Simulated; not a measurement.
**Ba_Li in LiF (Fm-3m), charge +1**

Aim: the structure, spin and electronic states of Ba_Li in LiF (Fm-3m) with charge +1. The model is a cell of 54 host atoms with 1 Li taken out and 1 Ba put in.

Program: an electronic-structure code. Level of theory: plane-wave PAW DFT, PBEsol; relaxation and single points of a defect supercell at fixed charge in a uniform background. Results are calculated unless marked as measured.

## 1. Starting point

The cell holds 54 atoms: 26 Li, 27 F and 1 Ba. Cell: a = 8.499 Å, b = 8.499 Å, c = 8.499 Å, α = 60.0°, β = 60.0°, γ = 60.0°. It derives from LiF (space group Fm-3m). Nearest the centre at fractional (0.667, 0.667, 0.333): Ba51 at 0.00 Å, F28 at 2.00 Å, F34 at 2.00 Å, F32 at 2.00 Å, F44 at 2.00 Å, F46 at 2.00 Å, F50 at 2.00 Å, Li13 at 2.83 Å. The cell carries charge +1.

Structure file:

```xyz
54
Lattice="0.0000 6.0099 6.0099 6.0099 0.0000 6.0099 6.0099 6.0099 0.0000" Properties=species:S:1:pos:R:3 pbc="T T T"
Li    0.0000    0.0000    0.0000
F     2.0033    2.0033    2.0033
Li    2.0033    2.0033    0.0000
F     4.0066    4.0066    2.0033
Li    4.0066    4.0066    0.0000
F     6.0099    6.0099    2.0033
Li    2.0033    0.0000    2.0033
F     4.0066    2.0033    4.0066
Li    4.0066    2.0033    2.0033
F     6.0099    4.0066    4.0066
Li    6.0099    4.0066    2.0033
F     8.0132    6.0099    4.0066
Li    4.0066    0.0000    4.0066
F     6.0099    2.0033    6.0099
Li    6.0099    2.0033    4.0066
F     8.0132    4.0066    6.0099
Li    8.0132    4.0066    4.0066
F    10.0165    6.0099    6.0099
Li    0.0000    2.0033    2.0033
F     2.0033    4.0066    4.0066
Li    2.0033    4.0066    2.0033
F     4.0066    6.0099    4.0066
Li    4.0066    6.0099    2.0033
F     6.0099    8.0132    4.0066
Li    2.0033    2.0033    4.0066
F     4.0066    4.0066    6.0099
Li    4.0066    4.0066    4.0066
F     6.0099    6.0099    6.0099
Li    6.0099    6.0099    4.0066
F     8.0132    8.0132    6.0099
Li    4.0066    2.0033    6.0099
F     6.0099    4.0066    8.0132
Li    6.0099    4.0066    6.0099
F     8.0132    6.0099    8.0132
Li    8.0132    6.0099    6.0099
F    10.0165    8.0132    8.0132
Li    0.0000    4.0066    4.0066
F     2.0033    6.0099    6.0099
Li    2.0033    6.0099    4.0066
F     4.0066    8.0132    6.0099
Li    4.0066    8.0132    4.0066
F     6.0099   10.0165    6.0099
Li    2.0033    4.0066    6.0099
F     4.0066    6.0099    8.0132
Li    4.0066    6.0099    6.0099
F     6.0099    8.0132    8.0132
Li    6.0099    8.0132    6.0099
F     8.0132   10.0165    8.0132
Li    4.0066    4.0066    8.0132
F     6.0099    6.0099   10.0165
Ba    6.0099    6.0099    8.0132
F     8.0132    8.0132   10.0165
Li    8.0132    8.0132    8.0132
F    10.0165   10.0165   10.0165
```

Known beforehand: the electronic dielectric constant, 2.09, and the static one, 9.46, from a response run on this crystal (DFPT, PBEsol) at that run's own cell.

The cell's shortest repeat is 8.5 Å.

## 2. Geometry, PBEsol

Each atom starts 0.05 Å or so off its site in a random direction: a symmetric start keeps its symmetry, and would miss off-centre moves and Jahn–Teller distortions. Forces are taken at one point at (¼, ¼, ¼). The cell holds 1 electron fewer than the neutral one, with a uniform background that keeps it neutral on the whole.

File qp1.relax/input.yaml:

```yaml
crystal:
  lattice:
    - [0.0, 2.00329385, 2.00329385]
    - [2.00329385, 0.0, 2.00329385]
    - [2.00329385, 2.00329385, 0.0]
  atoms:
    - { symbol: Li, position: [0.0, 0.0, 0.0] }
    - { symbol: F, position: [0.5, 0.5, 0.5] }
  supercell: [3, 3, 3]
  defects: [{ substitution: { at: 50, symbol: Ba } }]
total_charge: 1
basis:
  ecutwfc: 420
  xc_grid: 2
hamiltonian:
  xc: pbesol
  pseudopotentials: { kind: paw, paw: { folder: soft_1 }, xc_functional: pbe }
kpoints:
  mp_grid: { grid: [1, 1, 1], shift: [0.25, 0.25, 0.25] }
scf:
  occupations: { method: fixed }
  max_iter: 60
output:
  forces: true
  charged_corrections: { epsilon: 2.09, static_epsilon: 9.46 }
relax:
  f_tol: 0.02
  max_steps: 80
  random_displacement: { amplitude: 0.05, seed: 7666 }
checkpoint:
  write: "../qp1.relax.run"
  compress: false
  write_wavefunctions: true
  write_every: 100000
```

On the command line:

```bash
dft run input.yaml --threads 4 --pin off --max-ram 7536MiB --backend cpu --events-out ev --progress --plain --runs-dir out
```

Numbers of over 12 decimals in the logs are rounded to 6 here.

Output:

```text
[... repeated set-up lines and file paths are left out, and long positions are rounded to six places ...]
Engine: dft, aarch64-unknown-linux-gnu
Pseudopotentials: kind: paw
Pseudopotential: Li, paw, valence charge 3, recommended cutoff 420 eV (normal), soft_1/Li.paw
Pseudopotential: F, paw, valence charge 7, recommended cutoff 420 eV (normal), soft_1/F.paw
Pseudopotential: Ba, paw, valence charge 10, recommended cutoff 420 eV (normal), soft_1/Ba.paw
Functional definition: PBEsol
  exchange = pbesol_x
  correlation = pbesol_c
Crystal: 54 atoms, lattice volume = 434.138 Å³
Basis set: ecut = 420 eV, 8441 PW (Γ), exchange–correlation on 120×120×120 points (8 copies of the dense FFT grid, shifted against one another)
Bands: 192, of which v1, the nominal top of the filled ones, is band 138 counted from 1 (137 counted from 0)
Symmetry: 1 space group operations
k-points: 1
Non-local potential: Li, projectors of the file, l = 0: 3, l = 1: 2, l = 2: 1
Non-local potential: F, projectors of the file, l = 0: 2, l = 1: 2, l = 2: 1
Non-local potential: Ba, projectors of the file, l = 0: 3, l = 1: 2, l = 2: 2, l = 3: 2
PAW form: soft (Blöchl's): semilocal exchange-correlation on the pseudo side does not see the compensation charge
PAW frozen core: F, regenerated for the run's functional, and the local potential with it (the file was generated under x = pbe(κ = 0.804, μ = 0.219515), c = pbe(β = 0.066725))
PAW frozen core: Ba, regenerated for the run's functional, and the local potential with it (the file was generated under x = pbe(κ = 0.804, μ = 0.219515), c = pbe(β = 0.066725))
PAW one-centre angular grid: Li, 110 points (default); XC on 64 Gauss nodes
PAW one-centre angular grid: F, 110 points (default); XC on 64 Gauss nodes
PAW one-centre angular grid: Ba, 194 points (default); XC on 64 Gauss nodes
Initial density: superposition of atomic densities (chi_scale 0.1, normalization cell, long waves kept (reshape's long-wave potential 0.17 eV rms))
Initial wavefunctions: pseudopotential atomic-orbital guess
Functional: x = pbesol(κ = 0.804, μ = 0.123457), c = pbesol(β = 0.046)
SCF iter   1: F=—  HF=-32836.243699 eV  |F-HF|=—  |Δ(HF+E_count)|=         —  Δρ=7.38e-2  dr2=2.93e1  ethr=3.10e-3  ⟨swp⟩=8.0  Hψ=591  notcnv=0  defer=51
preconditioner: auto → Resta (q_TF=auto, 2.530 Å⁻¹)  ε∞=2.9  [insulator: Δε(μ)=5.712 eV  Ē_g=19.118 eV  n_scr=112 (ndim 8)  ℏωp=26.6 eV  f_vac=0.000  ε∞_Penn≈2.9]
SCF iter   2: F=—  HF=-32831.244910 eV  |F-HF|=—  |Δ(HF+E_count)|=    5.00e0  Δρ=3.81e-2  dr2=6.00e0  ethr=3.10e-3  ⟨swp⟩=4.0  Hψ=323  notcnv=0  defer=50
SCF iter   3: F=—  HF=-32830.801656 eV  |F-HF|=—  |Δ(HF+E_count)|=   4.43e-1  Δρ=1.62e-2  dr2=8.27e-1  ethr=2.17e-3  ⟨swp⟩=7.0  Hψ=297  notcnv=0  defer=51
SCF iter   4: F=—  HF=-32830.680664 eV  |F-HF|=—  |Δ(HF+E_count)|=   1.21e-1  Δρ=3.59e-3  dr2=5.40e-2  ethr=3.00e-4  ⟨swp⟩=4.0  Hψ=288  notcnv=0  defer=52
SCF iter   5: F=—  HF=-32830.694335 eV  |F-HF|=—  |Δ(HF+E_count)|=   1.37e-2  Δρ=1.03e-3  dr2=3.42e-3  ethr=1.96e-5  ⟨swp⟩=6.0  Hψ=220  notcnv=0  defer=52
SCF iter   6: F=—  HF=-32830.695495 eV  |F-HF|=—  |Δ(HF+E_count)|=   1.16e-3  Δρ=5.12e-4  dr2=6.76e-4  ethr=1.24e-6  ⟨swp⟩=2.0  Hψ=315  notcnv=0  defer=52
SCF iter   7: F=—  HF=-32830.695381 eV  |F-HF|=—  |Δ(HF+E_count)|=   1.14e-4  Δρ=1.33e-4  dr2=5.07e-5  ethr=2.45e-7  ⟨swp⟩=2.0  Hψ=255  notcnv=0  defer=52
SCF iter   8: F=-32830.695384 eV  HF=-32830.695385 eV  |F-HF|=4.92e-7  |Δ(HF+E_count)|=   3.67e-6  Δρ=2.75e-5  dr2=3.09e-6  ethr=3.62e-9  ⟨swp⟩=4.0  Hψ=505  notcnv=0
SCF 1 converged in 8 iterations: F = -32830.695384 eV  dr2 = 3.09e-6
  greatest PAW one-centre occupation: 1.000 electrons in one spin orbital (limit 2), on the Li atom at site 24 (counted from 0), in its partial waves of l = 0
relax step   1: F+E_penalty+E_count = -32830.69538427 eV  Δ(F+E_penalty+E_count) = +0.000e0 eV  max|allowed force component| = 1.187e1 eV/Å  Δτ_max = 0.0000 Å  (8 SCF iters, dr2 threshold 1.00e-5 eV, accepted)
[... the SCF cycles and remarks between the steps are left out from here to the last step ...]
relax step   2: F+E_penalty+E_count = -32837.60489418 eV  Δ(F+E_penalty+E_count) = -6.910e0 eV  max|allowed force component| = 3.777e0 eV/Å  Δτ_max = 0.1949 Å  (6 SCF iters, dr2 threshold 1.00e-4 eV, accepted)
relax step   3: F+E_penalty+E_count = -32839.76310382 eV  Δ(F+E_penalty+E_count) = -2.158e0 eV  max|allowed force component| = 4.550e-1 eV/Å  Δτ_max = 0.1476 Å  (6 SCF iters, dr2 threshold 1.00e-4 eV, accepted)
relax step   4: F+E_penalty+E_count = -32839.98793480 eV  Δ(F+E_penalty+E_count) = -2.248e-1 eV  max|allowed force component| = 7.101e-2 eV/Å  Δτ_max = 0.0753 Å  (6 SCF iters, dr2 threshold 1.29e-5 eV, accepted)
SCF iter   1: F=—  HF=-32839.988917 eV  |F-HF|=—  |Δ(HF+E_count)|=         —  Δρ=1.26e-3  dr2=3.12e-3  ethr=1.38e-5  ⟨swp⟩=5.0  Hψ=363  notcnv=0  defer=51
SCF iter   2: F=—  HF=-32839.988890 eV  |F-HF|=—  |Δ(HF+E_count)|=   2.69e-5  Δρ=6.36e-4  dr2=7.70e-4  ethr=1.13e-6  ⟨swp⟩=2.0  Hψ=286  notcnv=0  defer=51
SCF iter   3: F=—  HF=-32839.988995 eV  |F-HF|=—  |Δ(HF+E_count)|=   1.05e-4  Δρ=1.92e-4  dr2=1.00e-4  ethr=2.79e-7  ⟨swp⟩=3.0  Hψ=251  notcnv=0  defer=51
SCF iter   4: F=—  HF=-32839.988977 eV  |F-HF|=—  |Δ(HF+E_count)|=   1.82e-5  Δρ=4.58e-5  dr2=6.72e-6  ethr=3.63e-8  ⟨swp⟩=2.0  Hψ=252  notcnv=0  defer=50
SCF iter   5: F=—  HF=-32839.989405 eV  |F-HF|=—  |Δ(HF+E_count)|=   4.28e-4  Δρ=1.07e-5  dr2=3.15e-7  ethr=2.43e-9  ⟨swp⟩=2.0  Hψ=280  notcnv=0  defer=50
SCF iter   6: F=—  HF=-32839.989405 eV  |F-HF|=—  |Δ(HF+E_count)|=   1.46e-7  Δρ=6.55e-6  dr2=1.02e-7  ethr=3.62e-11  ⟨swp⟩=4.0  Hψ=554  notcnv=0
SCF iter   7: F=-32839.989405 eV  HF=-32839.989405 eV  |F-HF|=6.98e-10  |Δ(HF+E_count)|=   1.35e-8  Δρ=7.22e-7  dr2=1.64e-9  ethr=3.62e-11  ⟨swp⟩=3.0  Hψ=445  notcnv=0
SCF 5 converged in 7 iterations: F = -32839.989405 eV  dr2 = 1.64e-9
relax step   5: F+E_penalty+E_count = -32839.98940537 eV  Δ(F+E_penalty+E_count) = -1.471e-3 eV  max|allowed force component| = 7.722e-3 eV/Å  Δτ_max = 0.0161 Å  (7 SCF iters, accepted)
NSCF: frozen V_eff on 1 k-points
the band table was solved once a step of the walk had ended and its energy, with any forces and stress, was formed, with the checks that follow a solve (938 applications of the Hamiltonian). They found nothing against the state; [...]
SCF converged after 7 iterations
Free energy (F): -32839.989405 eV
Harris-Foulkes:  -32839.989405 eV  (|F-HF|=6.98e-10)
Internal energy: -32839.989405 eV  (E = F + TS)
E sigma→0 (E₀):  -32839.989405 eV
Fermi energy:    2.185707 eV
--- Per-component energies (eV) ---
  E_band       = -2891.741703
  E_kinetic    = 5983.513300
  E_local      = -17347.200317  (includes V_loc(G=0)·N_el)
  E_nonlocal   = 1958.596682
  E_hartree    = 6034.123460
  E_xc         = -2505.937281
  E_vxc        = -3111.882580  (∫ρ·V_xc dr)
  E_paw        = -11055.035274  (= ΣΔE_a)
  E_vpaw       = -2443.041923  (= ΣTr[D̂ρ^β])
  E_aug_tail   = 0.025791  (compensation charges beyond the density's cutoff)
  E_ewald      = -15909.373156
  E_core_change = 1.297389  (= ΣΔE_core)
  E_smearing   = -0.000000  (= −TS)
  E_closure    = -0.000000  (closes the sum)
  E_deformation_potential = 17.022718  (in the stress; not in F)
  Σ components = -32839.989405   (vs F -32839.989405, Δ=0.00e0)
--- Forces (eV/Å), atoms counted from 1 ---
  atom   1  Li    -0.00066365     0.00065471    -0.00039705
  atom   2  F      0.00022377     0.00034264     0.00034066
  [... 25 atoms left out ...]
  atom  28  F      0.00593264     0.00654493     0.00060996
  [... 3 atoms left out ...]
  atom  32  F      0.00535230     0.00047538     0.00517587
  [... 1 atom left out ...]
  atom  34  F     -0.00020648    -0.00471389    -0.00621346
  atom  35  Li    -0.00247326    -0.00059275     0.00262855
  [... 8 atoms left out ...]
  atom  44  F      0.00041979     0.00692197     0.00547876
  [... 1 atom left out ...]
  atom  46  F     -0.00703510    -0.00182594    -0.00772243
  atom  47  Li    -0.00058480    -0.00224548     0.00261839
  [... 2 atoms left out ...]
  atom  50  F     -0.00606386    -0.00603352    -0.00023449
  atom  51  Ba     0.00003868    -0.00249402     0.00107039
  [... 1 atom left out ...]
  atom  53  Li     0.00099215    -0.00098779     0.00079518
  [... 1 atom left out ...]
  max |Σ_I F_I| component: 1.09e-5 eV/Å
--- Charged-cell corrections in eV (Makov–Payne, q = +1.000 e, ε = 9.460) ---
  F (periodic)     = -32839.989405  (uncorrected; the corrections below are reported, never added to it)
  E_corr1          = +0.290309  (monopole, q²α_M/2εL)
  F Makov-Payne    = -32839.699096  (F + E_corr1; no measured alignment; for a localised charge, not one spread in a band: unchecked)
  no potential alignment in this run, which stands beside a crystal: run the host's input off dft write-host-input, and read the two finished runs by dft place-levels (neither reads a slab, a wire or a sheet, whose cell leaves a vacuum)
--- Band table (eV) ---
  k-point 0: bands = ["-38.2956", "-38.2804", "-38.2780", "-38.2773", [... 184 left out ...] "18.2344", "18.6055", "18.6435", "18.6443"]
--- Relaxed structure (5 steps of the walk, 5 accepted, 0 SCFs on fresh bases) ---
  F+E_penalty+E_count = -32839.98940537 eV   max|allowed force component| = 7.722e-3 eV/Å
  atoms:
    - { symbol: Li, position: [0.007915, 0.007194, -0.006541] }
    - { symbol: F, position: [0.166982, 0.166304, 0.167105] }
    [... 25 atoms left out ...]
    - { symbol: F, position: [0.471589, 0.472486, 0.529058] }
    [... 3 atoms left out ...]
    - { symbol: F, position: [0.473446, 0.861208, 0.140241] }
    [... 1 atom left out ...]
    - { symbol: F, position: [0.472857, 0.861199, 0.527195] }
    - { symbol: Li, position: [0.314726, 0.666368, 0.686180] }
    [... 8 atoms left out ...]
    - { symbol: F, position: [0.861852, 0.473007, 0.138785] }
    [... 1 atom left out ...]
    - { symbol: F, position: [0.861821, 0.472608, 0.528498] }
    - { symbol: Li, position: [0.666751, 0.314061, 0.686871] }
    [... 2 atoms left out ...]
    - { symbol: F, position: [0.860039, 0.860670, 0.140243] }
    - { symbol: Ba, position: [0.667235, 0.664589, 0.335194] }
    [... 1 atom left out ...]
    - { symbol: Li, position: [0.667420, 0.666316, 0.686006] }
    [... 1 atom left out ...]
```

Run time: 21 s. Hardware: 4 threads of Arm Neoverse V1, shared host; peak memory 0.84 GiB.

Step by step:

```csv
step,energy less that of the first step (eV),largest force component (eV/Å)
1,0.0000,11.8689
2,-6.9095,3.7775
3,-9.0677,0.4550
4,-9.2926,0.0710
5,-9.2940,0.0077
```

The atoms that moved most (Å, from the sites as typed, ahead of the random displacement, the mean shift of all atoms taken out):

| atom | dx | dy | dz | length |
| --- | --- | --- | --- | --- |
| F28 | 0.005 | -0.004 | -0.336 | 0.336 |
| F46 | 0.003 | 0.335 | 0.006 | 0.335 |
| F44 | -0.334 | -0.004 | 0.009 | 0.334 |
| F34 | 0.327 | -0.007 | 0.004 | 0.327 |
| F32 | 0.005 | -0.326 | 0.008 | 0.326 |
| F50 | 0.002 | -0.006 | 0.324 | 0.325 |
| Li47 | 0.002 | 0.115 | -0.116 | 0.163 |
| Li45 | -0.114 | -0.002 | -0.115 | 0.162 |

The largest force component ends at 0.0077 eV/Å, within the tolerance of 0.02 eV/Å. The energy fell by 9.29 eV, counted from the randomly displaced start.

Neighbours of Ba51 at the end:

```csv
atom,distance (Å)
F28,2.330
F46,2.331
F44,2.332
F34,2.336
F32,2.336
F50,2.337
Li47,2.984
Li45,2.984
Li9,2.986
Li35,2.990
Li53,2.990
Li33,2.990
Li15,2.992
Li49,2.992
Li13,2.993
Li21,2.997
```

(Part 1 of 2 ends here.)

[Logs are printed without paths, hosts, clocks, repeated set-up lines and the standing remarks that a program may print on its own settings, such as how far it seeks lower states.]

[Hosts, paths, dates, database ids (printed as entryN), source tags and the programs' standing remarks are cut or masked in the printed files.]

[A defect's name tells the site on which it was built; relaxed atoms can leave that site.]

[For some hosts the program warned that the k-mesh of the response run may be too coarse for force constants and the static dielectric constant; such warnings are not shown here.]
